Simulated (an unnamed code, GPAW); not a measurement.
# ZrCl (model structure) sheet: optical absorption, part 2 of 2

Wanted: the polarisability per area and the absorbance of a ZrCl (model structure) sheet. The structure is a model built here, which may or may not match a known phase. The cell is first relaxed with the unnamed code.

GPAW 26.7.0; DFT, PBE, plane-wave PAW (GPAW data sets), scalar-relativistic, RPA, optical limit.

So far: Starting point; Relaxation.

### 3. Ground state

The self-consistent density comes first; it also tells whether there is a gap, which decides the occupations and the need for a Drude term.

This step: DFT, PBE, plane-wave PAW (GPAW data sets), scalar-relativistic, ground state (GPAW 26.7.0).

The cell differs from the one that the last finished run ended in (c 35.786 → 22.341 Å).

Input file gs.py:

```python
from ase import Atoms
from ase.dft.bandgap import bandgap
from gpaw import GPAW, PW, FermiDirac

atoms = Atoms(['Zr', 'Zr', 'Cl', 'Cl'],
              cell=[[3.351605216718, 0.000000005923, 0.000000000000],
                    [-1.675802613489, 2.902575258173, 0.000000000000],
                    [0.000000000000, 0.000000000000, 22.341300550000]],
              scaled_positions=[[1.000000000000, 1.000000000000, 0.556281932600],
                                [0.333333333333, 0.666666666667, 0.443718067400],
                                [1.000000000000, 1.000000000000, 0.363182064100],
                                [0.333333333333, 0.666666666667, 0.636817935900]],
              pbc=[True, True, False])
atoms.calc = GPAW(mode=PW(450), xc='PBE', kpts={'size': (8, 8, 1), 'gamma': True},
                  occupations=FermiDirac(0.05), maxiter=150, txt='gs.txt')
print('energy (eV)', atoms.get_potential_energy())
print('Fermi level (eV)', atoms.calc.get_fermi_level())
print('valence electrons', atoms.calc.get_number_of_electrons())
print('gap (eV)', bandgap(atoms.calc, output=None)[0])
print('direct gap (eV)', bandgap(atoms.calc, direct=True, output=None)[0])
atoms.calc.write('gs.gpw')
```

On the command line:

```sh
$ OMP_NUM_THREADS=1 python gs.py
```

Numbers of over 12 decimals in the logs are rounded to 6 here.

Output:

```text
__  _  _
 | _ |_)|_||  |
 |__||  | ||/\| - 26.7.0

Versions:
  Python: 3.12.14
  ASE:    3.29.0
  Numpy:  2.5.5
  Scipy:  1.18.1
  Libxc:  7.0.0

Input parameters:
  mode=PW(ecut=450.000000),
  kpts=MonkhorstPack(size=(8, 8, 1), gamma=True),
  maxiter=150,
  occupations=Occupations(name='fermi-dirac', width=0.05, fixmagmom=False),
  xc=XC(name='PBE')

Diagonalizing LCAO Hamiltonian
Converting LCAO to pw mode

       Cl

            Zr

       Zr

            Cl

Atoms  # Å, Bohr magnetons
|   | symbol |         x |        y |         z |    initial magnetic moments |
| 0 |     Zr |  1.675803 | 2.902575 | 12.428062 | ( 0.0000,  0.0000,  0.0000) |
| 1 |     Zr | -0.000000 | 1.935050 |  9.913239 | ( 0.0000,  0.0000,  0.0000) |
| 2 |     Cl |  1.675803 | 2.902575 |  8.113960 | ( 0.0000,  0.0000,  0.0000) |
| 3 |     Cl | -0.000000 | 1.935050 | 14.227341 | ( 0.0000,  0.0000,  0.0000) |

Unit cell  # Å
| periodic |         x |        y |         z |   lengths |     angles |
|      yes |  3.351605 | 0.000000 |  0.000000 |  3.351605 |  90.000000 |
|      yes | -1.675803 | 2.902575 |  0.000000 |  3.351605 |  90.000000 |
|       no |  0.000000 | 0.000000 | 22.341301 | 22.341301 | 120.000000 |

Number of symmetries: 6
Symmetry operations  # r_c * U_cc + t_c -> r_c
|   | kind |            matrix            |
| 0 |  σ   |  1, 1, 0,  0,-1, 0,  0, 0, 1 |
| 1 |  E   |  1, 0, 0,  0, 1, 0,  0, 0, 1 |
| 2 |  C3  |  0, 1, 0, -1,-1, 0,  0, 0, 1 |
| 3 |  σ   |  0,-1, 0, -1, 0, 0,  0, 0, 1 |
| 4 |  σ   | -1, 0, 0,  1, 1, 0,  0, 0, 1 |
| 5 |  C3  | -1,-1, 0,  1, 0, 0,  0, 0, 1 |

BZ-sampling:
  Number of BZ points: 64
  Number of IBZ points: 10

  Monkhorst-Pack size: [8, 8, 1]
  Monkhorst-Pack shift: [0.0625, 0.0625, 0.0]

K-points  # in reciprocal-cell coordinates
|   |                                coordinates |     weight |
| 0 | (  0.00000000,   0.00000000,   0.00000000) | 0.01562500 |
| 1 | (  0.12500000,   0.00000000,   0.00000000) | 0.09375000 |
| 2 | (  0.25000000,  -0.12500000,   0.00000000) | 0.09375000 |
| 3 | (  0.25000000,   0.00000000,   0.00000000) | 0.09375000 |
| 4 | (  0.37500000,  -0.12500000,   0.00000000) | 0.18750000 |
| 5 | (  0.37500000,   0.00000000,   0.00000000) | 0.09375000 |
| 6 | (  0.37500000,   0.37500000,   0.00000000) | 0.09375000 |
| 7 | (  0.50000000,   0.25000000,   0.00000000) | 0.09375000 |
| 8 | (  0.50000000,   0.37500000,   0.00000000) | 0.18750000 |
| 9 | (  0.50000000,   0.50000000,   0.00000000) | 0.04687500 |

Plane wave coefficients: 4744
Cutoff: 450.000000 eV

Spin-components: 1 (collinear spins)
Bands:           27
Projectors:      22
Spin-degeneracy: 2
Datatype:        complex128

Parallelization:
  kpt:    1
  domain: 1
  band:   1

Density:
  Valence electrons: 38.0
  Components: 1
  Grid points: [ 18  18 112]
  Charge: 0.0  # |e|

Potential:
  Grid points: [ 18  18 112]

species:
  Zr:
    name:    Zirconium
    id:
    Z:       40.0
    valence: 12
    core:    28
    charge:  0.0  # [|e|]
    compensation charges:
      type: gauss
      rc: 0.40  # [Å]
      lmax: 2
    cutoffs:
      filter: 2.39  # [Å]
      core: 1.59  # [Å]
    projectors
    | kind |    occ | energy [eV] | rcut [Å] |
    |   4s |  2.000 |     -54.478 |    1.323 |
    |   5s |  2.000 |      -4.438 |    1.323 |
    |   4p |  6.000 |     -32.467 |    1.334 |
    |   5p |  0.000 |      -1.470 |    1.334 |
    |   4d |  2.000 |      -3.600 |    1.244 |
    |    d |        |      23.611 |    1.244 |

    Using partial waves for Zr as LCAO basis

  Cl:
    name:    Chlorine
    id:
    Z:       17.0
    valence: 7
    core:    10
    charge:  0.0  # [|e|]
    compensation charges:
      type: gauss
      rc: 0.25  # [Å]
      lmax: 2
    cutoffs:
      filter: 1.40  # [Å]
      core: 1.49  # [Å]
    projectors
    | kind |    occ | energy [eV] | rcut [Å] |
    |   3s |  2.000 |     -20.689 |    0.794 |
    |   3p |  5.000 |      -8.594 |    0.794 |
    |    s |        |       6.523 |    0.794 |
    |    p |        |      18.617 |    0.794 |
    |    d |        |       0.000 |    0.794 |

    Using partial waves for Cl as LCAO basis

Reference energy: -220897.041262  # eV

eigensolver:
  PPCG
  Converge bands: occupied
  niter=2

density mixing:
  MSR1-Mixer
  Pratt-step length: 0.05
  Maximum mixing coefficient: 0.75
  Old densities: 10
  SVD Regularization: 0.005
  Good broyden scale: 1.0
  Trust region scale: 1.0
  Backstep threshold: 4.0
  History deletion threshold: 6.0
  Fourier metric: weight=20.0, sigma=0.015

occupation numbers:
  Fermi-Dirac:
    width: 0.0500  # eV

poisson solver:
  ecut: 3600.000000  # eV

xc functional:
  name: PBE with 2 nearest neighbor stencil

convergence criteria:
- Maximum [total energy] change in last 3 cyles: 0.0005 eV / valence electron
- Maximum integral of absolute [dens]ity change: 0.0001 electrons / valence electron
- Maximum integral of absolute [eigenst]ate change: 4e-08 eV^2 / valence electron
maximum number of iterations: 150

SCF iterations
|iter     |      energy | eigst |  dens |
|iter:   1||  -24.376697 | +0.19 |       |
|iter:   2||  -24.041027 | -1.28 | -1.21 |
|iter:   3||  -23.368088 | -1.06 | -1.27 |
|iter:   4||  -23.343699 | -2.00 | -1.71 |
|iter:   5||  -23.346705 | -2.77 | -2.04 |
|iter:   6||  -23.346245c| -3.45 | -2.62 |
|iter:   7||  -23.346285c| -4.78 | -3.16 |
|iter:   8||  -23.346289c| -5.64 | -3.72 |
|iter:   9||  -23.346289c| -6.93 | -4.43c|
|iter:  10||  -23.346289c| -7.45c| -5.04c|

Converged in 10 steps
Energy contributions relative to reference atoms: (reference = -220897.041262)

Energy contributions:
  Kinetic:          15.086516
  Coulomb:         -17.379861
  Zero:              0.544516
  External:          0.000000
  Xc:              -21.586444
  Entropy:          -0.022031
  Spinorbit:         0.000000
  ----------------------------
  Free energy:     -23.357304
  Extrapolated:    -23.346289

dipole moment: (-16.887875, -18.860690, 0.000037)  # |e|*Ang

Fermi level: 0.401
Eigenvalues  # (at kpt = [0.000, 0.000, 0.000])
| band index |      eig [eV] | occ [0-2] |
|          0 |       -48.778 |     2.000 |
|        ... |               |           |
|         10 |        -5.913 |     2.000 |
|         11 |        -5.603 |     2.000 |
|         12 |        -3.379 |     2.000 |
|         13 |        -3.379 |     2.000 |
|         14 |        -3.337 |     2.000 |
|         15 |        -3.337 |     2.000 |
|         16 |        -1.999 |     2.000 |
|         17 |        -1.126 |     2.000 |
|         18 |         1.047 |     0.000 |
|         19 |         1.167 |     0.000 |
|         20 |         1.167 |     0.000 |
|         21 |         1.429 |     0.000 |
|         22 |         1.429 |     0.000 |
|         23 |         3.204 |     0.000 |
|         24 |         3.204 |     0.000 |
|         25 |         3.607 |     0.000 |
|         26 |         3.607 |     0.000 |

No gap
No difference between direct/indirect transitions
vacuum-level: 4.866  # V

--- standard output ---
energy (eV) -23.346289
Fermi level (eV) 0.400974
valence electrons 38.0
gap (eV) 0.0
direct gap (eV) 0.0
```

This step gave:

```
energy       : -23.35 eV
Fermi energy : 0.4010 eV
electrons    : 38
```

There are states at the Fermi level within the smearing, so the occupations stay smeared and the carriers get a Drude term.

### 4. Bands for the response

At the fixed density, many empty bands are solved on the mesh of the response, since the spectrum sums over them.

This step: DFT, PBE, plane-wave PAW (GPAW data sets), scalar-relativistic, bands at fixed density (GPAW 26.7.0).

Input file nscf.py:

```python
from ase.dft.bandgap import bandgap
from gpaw import GPAW, FermiDirac

calc = GPAW('gs.gpw').fixed_density(kpts={'size': (30, 30, 1), 'gamma': True}, nbands=66, convergence={'bands': 60},
                                    occupations=FermiDirac(0.05), txt='nscf.txt')
print('gap (eV)', bandgap(calc, output=None)[0])
print('direct gap (eV)', bandgap(calc, direct=True, output=None)[0])
print('top band over the Fermi level (eV)', min(calc.get_eigenvalues(kpt=k)[59] for k in range(len(calc.get_ibz_k_points()))) - calc.get_fermi_level())
calc.write('full.gpw', mode='all')
```

On the command line:

```sh
$ OMP_NUM_THREADS=1 python nscf.py
```

Output:

```text
Diagonalizing LCAO Hamiltonian
Converting LCAO to pw mode
convergence criteria:
- Maximum integral of absolute [eigenst]ate change: 4e-08 eV^2 / valence electron
maximum number of iterations: 150

SCF iterations
|iter     |      energy | eigst |  dens |
|iter:   1||             | +3.18 |       |
|iter:   2||             | +2.04 |       |
|iter:   3||             | +1.22 |       |
|iter:   4||             | +0.30 |       |
|iter:   5||             | -0.43 |       |
|iter:   6||             | -1.18 |       |
|iter:   7||             | -1.82 |       |
|iter:   8||             | -2.51 |       |
|iter:   9||             | -3.14 |       |
|iter:  10||             | -3.77 |       |
|iter:  11||             | -4.32 |       |
|iter:  12||             | -4.85 |       |
|iter:  13||             | -5.30 |       |
|iter:  14||             | -5.77 |       |
|iter:  15||             | -6.20 |       |
|iter:  16||             | -6.62 |       |
|iter:  17||             | -7.02 |       |
|iter:  18||             | -7.41c|       |
SCF steps: 18
  __  _  _
 | _ |_)|_||  |
 |__||  | ||/\| - 26.7.0

Versions:
  Python: 3.12.14
  ASE:    3.29.0
  Numpy:  2.5.5
  Scipy:  1.18.1
  Libxc:  7.0.0

Input parameters:
  mode=PW(ecut=450.000000),
  convergence={'bands': 60},
  gpts=array([ 18,  18, 112]),
  kpts=MonkhorstPack(size=(30, 30, 1), gamma=True),
  maxiter=150,
  nbands=66,
  occupations=Occupations(name='fermi-dirac', width=0.05, fixmagmom=False),
  parallel={},
  xc=XC(name='PBE')

--- standard output ---
gap (eV) 0.0
direct gap (eV) 0.0
top band over the Fermi level (eV) 16.466294
```

### 5. Dielectric function, RPA

Local fields let the induced charge screen the field inside the cell, which as a rule lowers ε, most along directions where the density is uneven.

This step: DFT, PBE, plane-wave PAW (GPAW data sets), scalar-relativistic, RPA, optical limit (GPAW 26.7.0).

Input file df.py:

```python
from gpaw.response.df import DielectricFunction

df = DielectricFunction('full.gpw', frequencies={'type': 'nonlinear', 'domega0': 0.03, 'omega2': 8},
                        ecut=50,
                        eta=0.05,
                        nbands=60,
                        truncation='2D',
                        rate=0.05,
                        txt='df.txt')
for direction in ['x', 'z']:
    df.get_polarizability(xc='RPA', direction=direction, filename=f'df_{direction}.csv')
```

On the command line:

```sh
$ OMP_NUM_THREADS=1 python df.py
```

Output:

```text
Using integrator: PointIntegrator
NonLinearFrequencyDescriptor(from 0.000 to 70.275 eV, 506 points)
Nonperiodic BCs:  [False False  True]
Using integrator: PointIntegrator
NonLinearFrequencyDescriptor(from 0.000 to 70.275 eV, 506 points)
Nonperiodic BCs:  [False False  True]
Using integrator: PointIntegrator

Calculating chi0 body with:
    Ground state adapter containing:
    Number of spins: 1
    Number of kpoints: 900
    Number of irreducible kpoints: 91
    Number of completely occupied states: 18
    Number of partially occupied states: 20

    Linear response parametrization:
    q_c: [0.0, 0.0, 0.0]
    Number of frequency points: 506
    Planewave cutoff: 50.0
    Number of bands: 60
    Number of planewaves: 151
    Broadening (eta): 0.05

Integrating chi0 body.

Symmetries of q_c:
    Direct symmetries (Uq -> q): 6
    Indirect symmetries (TUq -> q): 6
In total 12 allowed symmetries.

91 groups of equivalent kpoints. 89.888889% reduction.

Integral kind: spectral function

Calculating chi0 optical extensions with:
    Ground state adapter containing:
    Number of spins: 1
    Number of kpoints: 900
    Number of irreducible kpoints: 91
    Number of completely occupied states: 18
    Number of partially occupied states: 20

    Linear response parametrization:
    Number of frequency points: 506
    Planewave cutoff: 50.0
    Number of bands: 60
    Number of planewaves: 151
    Broadening (eta): 0.05
Integrating chi0 head and wings.

Symmetries of q_c:
    Direct symmetries (Uq -> q): 6
    Indirect symmetries (TUq -> q): 6
In total 12 allowed symmetries.

91 groups of equivalent kpoints. 89.888889% reduction.

Integral kind: spectral function wings

Calculating drude chi0 with:
    Number of frequency points:506
    Plasma frequency decay rate: 0.05 eV

    Ground state adapter containing:
    Number of spins: 1
    Number of kpoints: 900
    Number of irreducible kpoints: 91
    Number of completely occupied states: 18
    Number of partially occupied states: 20

Symmetries of q_c:
    Direct symmetries (Uq -> q): 6
    Indirect symmetries (TUq -> q): 6
In total 12 allowed symmetries.

91 groups of equivalent kpoints. 89.888889% reduction.

Integral kind: intraband
Plasma frequency:
[[1.7 +0.j 0.  +0.j 0.  +0.j]
 [0.  +0.j 1.7 +0.j 0.  +0.j]
 [0.  +0.j 0.  +0.j 0.02-0.j]]
```

The absorbance of the free sheet, E ∥ x has structure finer than the step of the table below, so its rows give means over 0.5 eV, whole bins alone (the curve runs from 0.305 to 15.0 eV). Peaks (eV: height): 1.84: 14.3, 4.47: 14.5, 5.61: 13.7, 7.55: 14.2, 7.97: 15.4, 8.83: 12.9, 11.87: 13.0.

Sum at mesh points, not converged in k. Table of absorbance of the free sheet, E ∥ x by photon energy; means over each step:

```csv
photon energy (eV),"absorbance of the free sheet, E ∥ x (%)"
1.0,8.53
1.5,9.50
2.0,11.1
2.5,6.32
3.0,5.61
3.5,4.79
4.0,10.1
4.5,12.9
5.0,11.2
5.5,12.9
6.0,6.42
6.5,5.01
7.0,8.34
7.5,13.1
8.0,13.2
8.5,10.8
9.0,12.2
9.5,10.2
10.0,10.5
10.5,8.33
11.0,7.97
11.5,9.18
12.0,10.7
12.5,8.58
13.0,7.91
13.5,8.77
14.0,8.49
14.5,8.09
```

The Im polarisability per area has structure finer than the step of the table below, so its rows give means over 0.5 eV, whole bins alone (the curve runs from 0.305 to 15.0 eV). Peaks (eV: height): E ∥ x 1.04: 18.8, 1.84: 14.3, 4.47: 6.01, 7.97: 3.62; E ∥ z 6.87: 0.118, 11.87: 0.355, 14.40: 0.602.

Sum at mesh points, not converged in k. Im polarisability per area against photon energy; means over each step:

```csv
photon energy (eV),E ∥ x (Å),E ∥ z (Å)
1.0,14.6,0.00237
1.5,11.0,0.00349
2.0,10.1,0.00685
2.5,4.30,0.00769
3.0,3.13,0.0178
3.5,2.25,0.0157
4.0,4.42,0.0138
4.5,5.24,0.0150
5.0,3.97,0.0145
5.5,4.26,0.0305
6.0,1.83,0.0333
6.5,1.27,0.0701
7.0,2.05,0.0991
7.5,3.18,0.0686
8.0,3.02,0.0570
8.5,2.24,0.0688
9.0,2.44,0.106
9.5,1.89,0.134
10.0,1.85,0.158
10.5,1.37,0.198
11.0,1.24,0.222
11.5,1.38,0.306
12.0,1.59,0.282
12.5,1.18,0.242
13.0,1.04,0.237
13.5,1.12,0.301
14.0,1.04,0.437
14.5,0.956,0.557
```

### 6. Summary of results

What this shows: At this level (PBE, RPA) the ZrCl sheet is metallic or nearly so and absorbs 8.6 % of green light at normal incidence. The carriers' damping of 0.05 eV is typed, not computed; it shapes the response at the lowest energies. The run has no spin polarisation; magnetic order or correlation, untested here, could change the spectrum. GPAW gives the polarisability directly, with the Coulomb interaction cut off across the sheet. In this version of GPAW the matrix elements of the optical limit are incomplete, which can lower ε − 1 by up to a tenth where first-row anions or d states rule, and shift it by more in d metals. GPAW's carrier term has the form −ωp²/(ω + i·rate)², which damps like twice the rate and fails at low energy, so the curves leave the lowest energies out. The sum runs over mesh points 0.07 Å⁻¹ apart with no interpolation, so peaks are partly noise of the mesh, and the Drude plasma energy, a sum over the Fermi surface, isn't converged.

[Machine, clock and banner lines and Python warnings are left out of the logs.]

[Logs are printed without paths, hosts, clocks, repeated set-up lines and the standing remarks that a program may print on its own settings, such as how far it seeks lower states.]

[Hosts, paths, dates, database ids (printed as entryN), source tags and the programs' standing remarks are cut or masked in the printed files.]
